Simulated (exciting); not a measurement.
## Core excitons at the F K edge of TlF

How far do the exchange and direct terms reshape the F K edge of TlF?

Method: X-ray absorption, core-level Bethe-Salpeter equation, exchange and statically screened direct term, Tamm-Dancoff, all-electron LAPW+lo LDA, in exciting sodium.

Most raw output is cut from this account.

## (1) The starting structure

Symmetry: P4/nmm, No. 129, tetragonal system. Conventional cell: a = 3.783 Å, b = 3.783 Å, c = 6.123 Å, α = 90.00°, β = 90.00°, γ = 90.00°. Nearest to Tl lie 1 F at 2.43 Å. Nearest to F lie 1 Tl at 2.43 Å. Farther neighbours and most contacts between anions are not listed.

Coordinates:

```xyz
4
Lattice="3.7828 0.0000 0.0000 0.0000 3.7828 0.0000 0.0000 0.0000 6.1231" Properties=species:S:1:pos:R:3 pbc="T T T"
Tl    0.0000    1.8914    4.5685
Tl    1.8914    0.0000    1.5547
F     0.0000    1.8914    0.8732
F     1.8914    0.0000    5.2500
```

Differences between curves are given as r.m.s. difference over r.m.s. height.

## (2) Ground state

The species files are the program's own, with muffin-tin radii set in the input.

The input, input.xml:

```
<input>
  <title>TlF</title>
  <structure speciespath="." autormt="false" epslat="1.0e-5">
    <crystal>
      <basevect>7.1485126747 0.0000000000 0.0000000000</basevect>
      <basevect>0.0000000000 7.1485126747 0.0000000000</basevect>
      <basevect>0.0000000000 0.0000000000 11.5710198261</basevect>
    </crystal>
    <species speciesfile="Tl.xml" rmt="2.240">
      <atom coord="0.0000000000 0.5000000000 0.7461000000"/>
      <atom coord="0.5000000000 0.0000000000 0.2539000000"/>
    </species>
    <species speciesfile="F.xml" rmt="2.210">
      <atom coord="0.0000000000 0.5000000000 0.1426000000"/>
      <atom coord="0.5000000000 0.0000000000 0.8574000000"/>
    </species>
  </structure>
  <groundstate do="fromscratch" xctype="LDA_PW" ngridk="4 4 3" rgkmax="7" gmaxvr="14" nempty="8" swidth="0.001" maxscl="100" epsengy="1e-5"/>
</input>
```

Run with:

```
> OMP_NUM_THREADS=1 mpirun -n 2 exciting
```

Wall time 36 s (2 MPI ranks of Arm Neoverse V1, shared host).

The mesh shows a gap of 3.23 eV. Core levels (Dirac, from the valence top):

```tsv
atom	level	energy (eV)
F	1s1/2	-648.0
```

## (3) A richer basis for the empty states

Each species file gets more local orbitals, built from u and its energy derivative at 0.15 Ha and u at 0.9 Ha.

input.xml is that of step 2.

The input, SPECIES.xml, added lines:

```
<lo l="L">  <!-- L = 0, 1, 2, and 3 from Cs on -->
  <wf matchingOrder="0" trialEnergy="0.1500" searchE="false"/>
  <wf matchingOrder="1" trialEnergy="0.1500" searchE="false"/>
  <wf matchingOrder="0" trialEnergy="0.9000" searchE="false"/>
</lo>
```

Run with:

```
> OMP_NUM_THREADS=1 mpirun -n 2 exciting
```

Elapsed: 44 s, on 2 MPI ranks.

Against the first ground state the total energy moves by -6 meV an atom and the gap by -0.01 eV.

## (4) Screening, kernels and BSE for F atom 3

The absorber has 1 Tl at 2.43 Å and 4 Tl at 2.76 Å (5-fold, site symmetry 4mm).

input.xml: that of step 3 with these lines changed.

```diff
@@ -17,3 +17,20 @@
   </structure>
-  <groundstate do="fromscratch" xctype="LDA_PW" ngridk="4 4 3" rgkmax="7" gmaxvr="14" nempty="8" swidth="0.001" maxscl="100" epsengy="1e-5"/>
+  <groundstate do="skip" xctype="LDA_PW" ngridk="4 4 3" rgkmax="7" gmaxvr="14" nempty="8" swidth="0.001" maxscl="100" epsengy="1e-5"/>
+  <xs xstype="BSE" ngridk="4 4 3" ngridq="4 4 3" vkloff="0.097 0.273 0.493" rgkmax="7" nempty="35" gqmax="3" lmaxapwwf="5" lmaxemat="2" broad="0.01654" tevout="true">
+    <energywindow intv="23.489 25.106" points="439"/>
+    <screening screentype="full" nempty="59"/>
+    <BSE xas="true" xasspecies="2" xasatom="1" xasedge="K" bsetype="singlet" nstlxas="1 31"/>
+    <qpointset>
+      <qpoint>0 0 0</qpoint>
+    </qpointset>
+    <plan>
+      <doonly task="xsgeneigvec"/>
+      <doonly task="writepmatxs"/>
+      <doonly task="scrgeneigvec"/>
+      <doonly task="scrwritepmat"/>
+      <doonly task="screen"/>
+      <doonly task="scrcoulint"/>
+      <doonly task="exccoulint"/>
+    </plan>
+  </xs>
 </input>
```

The input, input.xml for the last start (plan only):

```
  <plan>
    <doonly task="bse"/>
  </plan>
```

Run with:

```
> OMP_NUM_THREADS=1 mpirun -n 2 exciting
> OMP_NUM_THREADS=2 exciting
```

Run time: 27 min. Hardware: 2 MPI ranks.

Wall time by task: xsgeneigvec 9.8 s, writepmatxs 10 s, scrgeneigvec 7.3 s, scrwritepmat 5.2 s, screen 5.1 min, scrcoulint 7 min, exccoulint 14 min, bse 27 s.

The F K spectrum of F atom 3 (energy from the Kohn–Sham onset, core level to the lowest empty state found on the meshes used, 650.77 eV; the shifted mesh sets it, since it comes nearer the band minimum than the ground-state mesh; Im ε scaled to the maximum of the singlet run; cut below the end of the band set):

```tsv
E (eV)	isotropic	ε ⊥ c	ε ∥ c
-4.0	0.02	0.02	0.02
-3.5	0.03	0.03	0.03
-3.0	0.03	0.03	0.03
-2.5	0.04	0.04	0.04
-2.0	0.06	0.06	0.06
-1.5	0.10	0.10	0.10
-1.0	0.19	0.20	0.18
-0.5	0.45	0.47	0.41
0.0	0.93	0.87	1.04
0.5	0.84	0.78	0.96
1.0	0.52	0.51	0.54
1.5	0.41	0.40	0.41
2.0	0.47	0.50	0.41
2.5	0.50	0.54	0.41
3.0	0.42	0.38	0.48
3.5	0.37	0.34	0.42
4.0	0.29	0.29	0.29
4.5	0.22	0.21	0.22
5.0	0.18	0.16	0.21
5.5	0.15	0.14	0.16
6.0	0.12	0.13	0.11
6.5	0.10	0.11	0.09
7.0	0.13	0.14	0.12
7.5	0.22	0.21	0.23
8.0	0.26	0.17	0.44
8.5	0.20	0.13	0.34
9.0	0.15	0.11	0.24
9.5	0.15	0.11	0.22
10.0	0.17	0.15	0.21
10.5	0.21	0.20	0.23
11.0	0.20	0.19	0.21
11.5	0.20	0.22	0.18
12.0	0.23	0.27	0.17
12.5	0.24	0.28	0.15
13.0	0.24	0.29	0.14
13.5	0.24	0.28	0.14
14.0	0.25	0.30	0.15
14.5	0.29	0.36	0.16
15.0	0.36	0.45	0.17
15.5	0.34	0.42	0.19
16.0	0.28	0.32	0.20
16.5	0.24	0.26	0.19
17.0	0.21	0.22	0.17
17.5	0.19	0.20	0.17
18.0	0.18	0.19	0.16
18.5	0.22	0.23	0.20
19.0	0.24	0.24	0.24
19.5	0.23	0.21	0.27
20.0	0.20	0.17	0.26
20.5	0.18	0.14	0.25
21.0	0.17	0.13	0.25
```

Maxima (height): 0.2 eV (1.00), 2.3 eV (0.51), 8.0 eV (0.26), 10.5 eV (0.21), 15.2 eV (0.36) and 18.9 eV (0.24).

The Hamiltonian has 2976 rows. The lowest groups of eigenvalues and the brightest ones, on the scale above. Core spinors bring spin-forbidden partners, so dark means forbidden by spin or by symmetry, and the shifted mesh splits states that symmetry would keep together:

```tsv
energy (eV)	states within 10 meV	relative strength
-0.617	2	0.024
-0.480	2	0.096
-0.290	2	0.20
-0.131	2	0.21
-0.091	2	0.26
0.021	2	0.15
0.085	3	1.00
0.145	2	0.23
0.192	2	0.24
0.278	2	0.22
0.358	4	0.22
7.418	4	0.31
```

## (5) Independent particles

input.xml: that of step 4 with these lines changed.

```diff
@@ -21,3 +21,3 @@
     <screening screentype="full" nempty="59"/>
-    <BSE xas="true" xasspecies="2" xasatom="1" xasedge="K" bsetype="singlet" nstlxas="1 31"/>
+    <BSE xas="true" xasspecies="2" xasatom="1" xasedge="K" bsetype="IP" nstlxas="1 31"/>
     <qpointset>
@@ -26,9 +26,3 @@
     <plan>
-      <doonly task="xsgeneigvec"/>
-      <doonly task="writepmatxs"/>
-      <doonly task="scrgeneigvec"/>
-      <doonly task="scrwritepmat"/>
-      <doonly task="screen"/>
-      <doonly task="scrcoulint"/>
-      <doonly task="exccoulint"/>
+      <doonly task="bse"/>
     </plan>
```

Run with:

```
> OMP_NUM_THREADS=2 exciting
```

The job ended after 3 s (2 threads).

Maxima (height): 1.5 eV (0.44), 4.5 eV (0.49), 13.5 eV (0.22), 16.6 eV (0.42) and 20.3 eV (0.34); 2 lower ones aren't listed. The spectrum differs from the singlet run by 64 % r.m.s. Moving the earlier curve by +1.5 eV leaves 37 %. The highest maximum lies at 4.5 eV (0.49), against 0.2 eV (1.00).

## (6) Exchange alone

input.xml: that of step 5 with these lines changed.

```diff
@@ -21,3 +21,3 @@
     <screening screentype="full" nempty="59"/>
-    <BSE xas="true" xasspecies="2" xasatom="1" xasedge="K" bsetype="IP" nstlxas="1 31"/>
+    <BSE xas="true" xasspecies="2" xasatom="1" xasedge="K" bsetype="RPA" nstlxas="1 31"/>
     <qpointset>
```

Run with:

```
> OMP_NUM_THREADS=2 exciting
```

Elapsed: 27 s, on 2 threads.

Maxima (height): 1.5 eV (0.43), 4.5 eV (0.49), 13.5 eV (0.22), 16.7 eV (0.42) and 20.3 eV (0.35); 2 lower ones aren't listed. Against the independent-particle run the r.m.s. difference is 1 %.

## (7) Direct term alone

input.xml: that of step 6 with these lines changed.

```diff
@@ -21,3 +21,3 @@
     <screening screentype="full" nempty="59"/>
-    <BSE xas="true" xasspecies="2" xasatom="1" xasedge="K" bsetype="RPA" nstlxas="1 31"/>
+    <BSE xas="true" xasspecies="2" xasatom="1" xasedge="K" bsetype="triplet" nstlxas="1 31"/>
     <qpointset>
```

Run with:

```
> OMP_NUM_THREADS=2 exciting
```

It took 27 s on 2 threads.

Maxima (height): 0.1 eV (1.03), 2.3 eV (0.51), 7.9 eV (0.26), 15.1 eV (0.36) and 18.9 eV (0.23); 1 lower ones aren't listed. The spectrum differs from the singlet run by 3 % r.m.s.

## (8) The levels of theory side by side

```tsv
level	curve passes 0.15 (eV)	highest maximum (eV)	its height
IP	0.5	4.5	0.49
RPA	0.5	4.5	0.49
direct only	-1.2	0.1	1.03
singlet	-1.1	0.2	1.00
```

```tsv
E (eV)	IP	RPA	direct only	singlet
-4.0	0.01	0.01	0.02	0.02
-3.0	0.01	0.01	0.03	0.03
-2.0	0.02	0.02	0.07	0.06
-1.0	0.03	0.03	0.20	0.19
0.0	0.09	0.08	0.97	0.93
1.0	0.31	0.30	0.51	0.52
2.0	0.35	0.35	0.47	0.47
3.0	0.37	0.37	0.41	0.42
4.0	0.46	0.46	0.28	0.29
5.0	0.43	0.43	0.17	0.18
6.0	0.27	0.27	0.12	0.12
7.0	0.15	0.15	0.13	0.13
8.0	0.12	0.12	0.26	0.26
9.0	0.21	0.21	0.15	0.15
10.0	0.17	0.17	0.17	0.17
11.0	0.20	0.20	0.20	0.20
12.0	0.19	0.19	0.24	0.23
13.0	0.21	0.21	0.24	0.24
14.0	0.21	0.21	0.25	0.25
15.0	0.22	0.22	0.35	0.36
16.0	0.34	0.34	0.28	0.28
17.0	0.39	0.39	0.20	0.21
18.0	0.28	0.28	0.18	0.18
19.0	0.24	0.24	0.23	0.24
20.0	0.34	0.34	0.20	0.20
21.0	0.30	0.30	0.17	0.17
```

## (9) Results

* absorber and edge: F K, atom 3
* surroundings: 1 Tl at 2.43 Å and 4 Tl at 2.76 Å (5-fold, site symmetry 4mm)
* first bright state: -0.48 eV from the Kohn–Sham onset, on this mesh
* highest maximum: 0.2 eV
* cost of the BSE run: 27 min on 2 MPI ranks of Arm Neoverse V1, shared host; the last task ran on as many threads

What this shows: Is a core exciton bound? Undecided on this mesh: the first bright state (over 5 % of the brightest) lies at -0.48 eV from the Kohn–Sham onset; weaker or dark states reach down to -0.62 eV. Exchange alone changes the independent-particle spectrum by 1.4 % r.m.s. Leaving exchange out of the full kernel changes the spectrum by 3 % r.m.s. Binding energies aren't converged on 48 k points, and fine structure above the first lines is partly noise of the mesh. The kernel cutoff is low for a compact core orbital, so the effect of exchange is a lower bound. The zero comes from the shifted mesh, which comes near the band minimum without meeting it. The Kohn–Sham onset, 651 eV, is no photon energy: the scale needs a rigid shift. Bands and screening come from semilocal DFT, whose small gap overscreens. Vibrations and energy-dependent lifetimes are left out. The structure is a published determination, not relaxed.

[Logs are printed without paths, hosts, clocks, repeated set-up lines and the standing remarks that a program may print on its own settings, such as how far it seeks lower states.]

[Hosts, paths, dates, database ids (printed as entryN), source tags and the programs' standing remarks are cut or masked in the printed files.]
